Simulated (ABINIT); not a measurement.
Two runs on Be3N2 (P6_3/mmc).

```
Be N
1.0
     2.84168    0.00000    0.00000
    -1.42084    2.46097    0.00000
     0.00000    0.00000    9.74684
Be N
6 4
Direct
  0.33333 0.66667 0.07849
  0.66667 0.33333 0.57849
  0.66667 0.33333 0.92151
  0.33333 0.66667 0.42151
  0.00000 0.00000 0.25000
  0.00000 0.00000 0.75000
  0.00000 0.00000 0.00000
  0.00000 0.00000 0.50000
  0.33333 0.66667 0.25000
  0.66667 0.33333 0.75000
```

The cell and positions are those that the Materials Project relaxed with its own functionals (PBE, PBE+U or r2SCAN), kept fixed.

The first (ABINIT, G0W0 on PBEsol, norm-conserving files, 6×6×2 mesh, 77 bands, screening to 68.6 eV, Godby-Needs plasmon pole) moved the gap on the mesh from 3.25 eV to 4.48 eV.

Q: What gap does the second give (ABINIT, G0W0 on PBEsol, norm-conserving files, 6×6×2 mesh, 229 bands, screening to 164.9 eV, Godby-Needs plasmon pole)?

4.73 eV, that is +0.25 eV from the first. More bands and a higher cutoff deepen the correlation part, unequally for the two edges.

Wall times in the study that this comes from, which may hold more runs than are used here (ABINIT, PBEsol, Be3N2, 10 atoms, cutoff 38 Ha), all on 4 MPI ranks of Arm Neoverse V1, shared host:

| run | k-mesh | bands | screening cutoff | frequencies | wall time |
| --- | --- | --- | --- | --- | --- |
| SCF | 9×9×2 | – | – | – | 38 s |
| states at fixed density | 6×6×2 | 513 | – | – | 14 min |
| screening | 6×6×2 | 77 | 2.5 Ha | plasmon pole | 58 s |
| G0W0 self-energy | 6×6×2 | 77 | 2.5 Ha | plasmon pole | 8.7 s |
| screening | 6×6×2 | 229 | 6.1 Ha | plasmon pole | 6.6 min |
| G0W0 self-energy | 6×6×2 | 229 | 6.1 Ha | plasmon pole | 96 s |

Each time is that of one step. Some steps read the files of earlier runs, which need not all be listed here.

[Paths, hosts, dates, memory and timing lines, banners, echoed tables and standing remarks are left out of the program output.]

[Logs are printed without paths, hosts, clocks, repeated set-up lines and the standing remarks that a program may print on its own settings, such as how far it seeks lower states.]

[Runs of the session that timed out or met a known fault of the program may be left out.]

[Hosts, paths, dates, database ids (printed as entryN), source tags and the programs' standing remarks are cut or masked in the printed files.]

[G0W0 gaps are taken among the corrected bands and points alone; a level outside them can change the order at an edge.]

[Where the unnamed code stands beside ABINIT at settings called matched, ABINIT's density can come from a denser mesh and the files from another edition; pairs whose starting gaps differed by over 0.03 eV were left out, so agreement reads better than it is.]
